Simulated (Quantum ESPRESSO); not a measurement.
**BN (F-43m): modes at Γ and the response to a field**

Which modes does BN (F-43m) have at the zone centre?

Program: Quantum ESPRESSO 7.5. Level of theory: DFT LDA, scalar-relativistic, plane waves, PseudoDojo norm-conserving pseudopotentials. Results are calculated unless marked as measured.

## Step 1: The structure

Symmetry: F-43m, No. 216, cubic system. Conventional cell: a = 3.626 Å, b = 3.626 Å, c = 3.626 Å, α = 90.00°, β = 90.00°, γ = 90.00°. Nearest to B lie 4 N at 1.57 Å. Nearest to N lie 4 B at 1.57 Å. Farther neighbours and most contacts between anions are not listed.

Coordinates:

```cif
data_structure
_symmetry_space_group_name_H-M 'F-43m'
_symmetry_Int_Tables_number 216
_cell_length_a 3.6260
_cell_length_b 3.6260
_cell_length_c 3.6260
_cell_angle_alpha 90.000
_cell_angle_beta 90.000
_cell_angle_gamma 90.000
_cell_volume 47.67
loop_
_atom_site_label
_atom_site_type_symbol
_atom_site_symmetry_multiplicity
_atom_site_Wyckoff_symbol
_atom_site_fract_x
_atom_site_fract_y
_atom_site_fract_z
_atom_site_occupancy
B1 B 4 a 0.00000 0.00000 0.00000 1
N1 N 4 c 0.75000 0.25000 0.75000 1
```

## Step 2: A probe with smearing

A cheap run with smearing and empty bands tells whether the crystal has a gap, which decides between fixed occupations and smearing later on.

probe.in

```
 &control
    calculation='scf',
    prefix='x',
    outdir='./tmp',
    pseudo_dir='./pseudo',
    tprnfor=.true.,
    tstress=.true.,
    verbosity='high',
 /
 &system
    ibrav=2,
    celldm(1)=6.85215071,
    nat=2,
    ntyp=2,
    ecutwfc=92.0,
    occupations='smearing',
    smearing='gaussian',
    degauss=0.01,
 /
 &electrons
    conv_thr=1.0d-07,
    mixing_beta=0.7,
    electron_maxstep=100,
 /
ATOMIC_SPECIES
 B      10.8100  B.upf
 N      14.0070  N.upf
ATOMIC_POSITIONS crystal
 B      0.000000000   0.000000000   0.000000000
 N      0.750000000   0.750000000   0.750000000
K_POINTS automatic
 8 8 8 0 0 0
```

On the command line:

```console
OMP_NUM_THREADS=1 mpirun -n 4 pw.x -nk 4 -in probe.in > probe.out
```

What it wrote:

```text
[banners, grids, parts of the stress and lines that vanish by symmetry left out]
Program PWSCF v.7.5
     bravais-lattice index     =            2
     lattice parameter (alat)  =       6.8522  a.u.
[...]
kinetic-energy cutoff     =      92.0000  Ry
     charge density cutoff     =     368.0000  Ry
     scf convergence threshold =      1.0E-07
[...]
Exchange-correlation= SLA  PW   NOGX NOGC
                           (   1   4   0   0   0   0   0)
[...]
24 Sym. Ops. (no inversion) found
[...]
(     0          1          0      )
                  (     0          0          1      )
[...]
(  0.0000000  1.0000000  0.0000000 )
                  (  0.0000000  0.0000000  1.0000000 )
[...]
(     1          0         -1      )
                  (     0          0         -1      )
[...]
(  0.0000000  1.0000000  0.0000000 )
[...]
(    -1          0          1      )
                  (    -1          0          0      )
[...]
(  0.0000000  0.0000000  1.0000000 )
                  (  0.0000000 -1.0000000  0.0000000 )
[...]
number of k points=    29  Gaussian smearing, width (Ry)=  0.0100
[...]
End of self-consistent calculation
[...]
the Fermi energy is    14.5872 ev
!    total energy              =     -26.85054807 Ry
[...]
convergence has been achieved in   6 iterations
[...]
atom    1 type  1   force =     0.00000000    0.00000000    0.00000000
     atom    2 type  2   force =     0.00000000    0.00000000   -0.00000000
[...]
Total force =     0.000000     Total SCF correction =     0.000000
[...]
total   stress  (Ry/bohr**3)                   (kbar)     P=     -139.06
[...]
XML data file, charge density, pseudopotentials, collected wavefunctions

   JOB DONE.
```

It took 1.4 s on 4 MPI ranks of Arm Neoverse V2, shared host; 5.2 s of CPU time.

This step gave:

```yaml
volume_per_atom: 5.959 Å³
pressure: -13.91 GPa
gap_on_the_k_mesh: 4.406 eV
```

A gap of 4.4 eV opens on this mesh, so the crystal is taken as an insulator; the start stands at -14 GPa.

## Step 3: Relaxation

The relaxation runs at a cutoff a fifth above that of the response, since stress converges more slowly with the basis than frequencies do. Forces and stress are brought to rest with tight thresholds.

relax.in

```
 &control
    calculation='vc-relax',
    prefix='x',
    outdir='./tmp',
    pseudo_dir='./pseudo',
    tprnfor=.true.,
    tstress=.true.,
    forc_conv_thr=2.0d-05,
    etot_conv_thr=1.0d-07,
    nstep=40,
 /
 &system
    ibrav=2,
    celldm(1)=6.85215071,
    nat=2,
    ntyp=2,
    ecutwfc=110,
    occupations='fixed',
    nbnd=6,
 /
 &electrons
    conv_thr=1.0d-11,
    mixing_beta=0.7,
    electron_maxstep=100,
 /
 &ions
 /
 &cell
    press_conv_thr=0.2,
 /
ATOMIC_SPECIES
 B      10.8100  B.upf
 N      14.0070  N.upf
ATOMIC_POSITIONS crystal
 B      0.000000000   0.000000000   0.000000000
 N      0.750000000   0.750000000   0.750000000
K_POINTS automatic
 10 10 10 0 0 0
```

On the command line:

```console
OMP_NUM_THREADS=1 mpirun -n 4 pw.x -nk 4 -in relax.in > relax.out
```

What it wrote:

```text
[banners, grids, parts of the stress and lines that vanish by symmetry left out]
[banner, memory and clock lines left out]
Program PWSCF v.7.5

[...]
kinetic-energy cutoff     =     110.0000  Ry
     charge density cutoff     =     440.0000  Ry
     scf convergence threshold =      1.0E-11
[...]
energy convergence thresh.=      1.0E-07
     force convergence thresh. =      2.0E-05
     press convergence thresh. =      2.0E-01
     Exchange-correlation= SLA  PW   NOGX NOGC
                           (   1   4   0   0   0   0   0)
[...]
24 Sym. Ops. (no inversion) found
[...]
number of k points=    47
[...]
c_bands:  1 eigenvalues not converged
[...]
End of self-consistent calculation
[...]
highest occupied, lowest unoccupied level (ev):    10.7637   15.1703
!    total energy              =     -26.85058789 Ry
[...]
convergence has been achieved in  14 iterations
[...]
atom    1 type  1   force =     0.00000000    0.00000000    0.00000000
     atom    2 type  2   force =     0.00000000   -0.00000000    0.00000000
     Total force =     0.000000     Total SCF correction =     0.000000
[...]
total   stress  (Ry/bohr**3)                   (kbar)     P=     -138.85
[...]
number of bfgs steps    =   0
[...]
CELL_PARAMETERS (alat=  6.85215071)
[...]
ATOMIC_POSITIONS (crystal)
B                0.0000000000        0.0000000000        0.0000000000
N                0.7500000000        0.7500000000        0.7500000000
[...]
New effective cutoffs (rho, wfc):  461.26  115.36
[...]
End of self-consistent calculation
[...]
highest occupied, lowest unoccupied level (ev):    11.9333   16.4367
!    total energy              =     -26.85072627 Ry
[...]
convergence has been achieved in   9 iterations
[...]
atom    1 type  1   force =     0.00000000   -0.00000000    0.00000000
     atom    2 type  2   force =     0.00000000    0.00000000   -0.00000000
     Total force =     0.000000     Total SCF correction =     0.000000
[...]
total   stress  (Ry/bohr**3)                   (kbar)     P=      147.34
[...]
number of bfgs steps    =   1
[...]
CELL_PARAMETERS (alat=  6.85215071)
[...]
ATOMIC_POSITIONS (crystal)
B                0.0000000000       -0.0000000000       -0.0000000000
N                0.7500000000        0.7500000000        0.7500000000
[...]
ATOMIC_POSITIONS (crystal)
[...]
New effective cutoffs (rho, wfc):  450.74  112.73
[...]
End of self-consistent calculation
[...]
highest occupied, lowest unoccupied level (ev):    11.3591   15.8161
!    total energy              =     -26.85200999 Ry
[...]
convergence has been achieved in   6 iterations
[...]
atom    1 type  1   force =     0.00000000   -0.00000000   -0.00000000
     atom    2 type  2   force =    -0.00000000   -0.00000000   -0.00000000
     Total force =     0.000000     Total SCF correction =     0.000000
[...]
total   stress  (Ry/bohr**3)                   (kbar)     P=       -0.30
[...]
number of bfgs steps    =   3
[...]
small trust_radius: resetting bfgs history
[...]
CELL_PARAMETERS (alat=  6.85215071)
[...]
ATOMIC_POSITIONS (crystal)
[...]
New effective cutoffs (rho, wfc):  450.78  112.74
[...]
End of self-consistent calculation
[...]
highest occupied, lowest unoccupied level (ev):    11.3616   15.8188
!    total energy              =     -26.85200999 Ry
[...]
convergence has been achieved in   6 iterations
[...]
atom    1 type  1   force =    -0.00000000   -0.00000000    0.00000000
     atom    2 type  2   force =     0.00000000    0.00000000   -0.00000000
     Total force =     0.000000     Total SCF correction =     0.000000
[...]
total   stress  (Ry/bohr**3)                   (kbar)     P=        0.31
[...]
number of bfgs steps    =   4
[...]
resetting bfgs history
     Message from routine bfgs:
[...]
CELL_PARAMETERS (alat=  6.85215071)
[...]
ATOMIC_POSITIONS (crystal)
[...]
New effective cutoffs (rho, wfc):  450.78  112.74
[...]
End of self-consistent calculation
[...]
highest occupied, lowest unoccupied level (ev):    11.3616   15.8188
!    total energy              =     -26.85200999 Ry
[...]
convergence has been achieved in   1 iterations
[...]
atom    1 type  1   force =    -0.00000000   -0.00000000   -0.00000000
     atom    2 type  2   force =     0.00000000    0.00000000    0.00000000
     Total force =     0.000000     Total SCF correction =     0.000000
[...]
total   stress  (Ry/bohr**3)                   (kbar)     P=        0.31
[...]
Message from routine bfgs:
[...]
bfgs failed after   6 scf cycles and   4 bfgs steps, convergence not achieved
[...]
End of BFGS Geometry Optimization
     Final enthalpy           =     -26.8520099898 Ry
     File ./tmp/x.bfgs deleted, as requested
[...]
CELL_PARAMETERS (alat=  6.85215071)
[...]
ATOMIC_POSITIONS (crystal)
B               -0.0000000000       -0.0000000000        0.0000000000
N                0.7500000000        0.7500000000        0.7500000000
[...]
XML data file, charge density, pseudopotentials, collected wavefunctions
```

It took 10 s on 4 MPI ranks.

The run stopped without converging: the BFGS search stopped short of its thresholds.

Forces and stress had fallen to the noise beside the minimum, so the last cell was taken on.

Over 6 steps the volume went from 5.959 to 5.742 Å³ an atom and the energy fell by 9.67 meV an atom.

## Step 4: Ground state

The response is built on this ground state, so it is converged far tighter than an energy would need. With a gap, occupations are fixed, which also allows the response to an electric field.

scf.in

```
 &control
    calculation='scf',
    prefix='x',
    outdir='./tmp',
    pseudo_dir='./pseudo',
    tprnfor=.true.,
    tstress=.true.,
 /
 &system
    ibrav=2,
    celldm(1)=6.76779331,
    nat=2,
    ntyp=2,
    ecutwfc=92.0,
    occupations='fixed',
    nbnd=6,
 /
 &electrons
    conv_thr=1.0d-12,
    mixing_beta=0.7,
    electron_maxstep=100,
 /
ATOMIC_SPECIES
 B      10.8100  B.upf
 N      14.0070  N.upf
ATOMIC_POSITIONS crystal
 B      0.000000000   0.000000000   0.000000000
 N      0.750000000   0.750000000   0.750000000
K_POINTS automatic
 12 12 12 0 0 0
```

On the command line:

```console
OMP_NUM_THREADS=1 mpirun -n 4 pw.x -nk 4 -in scf.in > scf.out
```

What it wrote:

```text
[banners, grids, parts of the stress and lines that vanish by symmetry left out]
[banner, memory and clock lines left out]
Program PWSCF v.7.5

[...]
kinetic-energy cutoff     =      92.0000  Ry
     charge density cutoff     =     368.0000  Ry
     scf convergence threshold =      1.0E-12
[...]
Exchange-correlation= SLA  PW   NOGX NOGC
                           (   1   4   0   0   0   0   0)
[...]
24 Sym. Ops. (no inversion) found
[...]
number of k points=    72
[...]
c_bands:  1 eigenvalues not converged
[...]
c_bands:  1 eigenvalues not converged
[...]
End of self-consistent calculation
[...]
highest occupied, lowest unoccupied level (ev):    11.3616   15.8188
!    total energy              =     -26.85198683 Ry
[...]
convergence has been achieved in  14 iterations
[...]
atom    1 type  1   force =     0.00000000    0.00000000    0.00000000
     atom    2 type  2   force =     0.00000000   -0.00000000    0.00000000
     Total force =     0.000000     Total SCF correction =     0.000000
[...]
total   stress  (Ry/bohr**3)                   (kbar)     P=        0.28
[...]
XML data file, charge density, pseudopotentials, collected wavefunctions
```

Wall time 3.1 s (4 MPI ranks); 12 s of CPU time.

Numbers from this step:

| Quantity | Value |
| --- | --- |
| volume per atom | 5.742 Å³ |
| pressure | 0.02800 GPa |
| gap on the k-mesh | 4.457 eV |

The cell stands at 0.028 GPa, close enough for phonons.

(Continued in part 2 of 2.)

[Host names and launcher messages were left out of these logs when they were recorded.]

[Logs are printed without paths, hosts, clocks, repeated set-up lines and the standing remarks that a program may print on its own settings, such as how far it seeks lower states.]

[Hosts, paths, dates, database ids (printed as entryN), source tags and the programs' standing remarks are cut or masked in the printed files.]
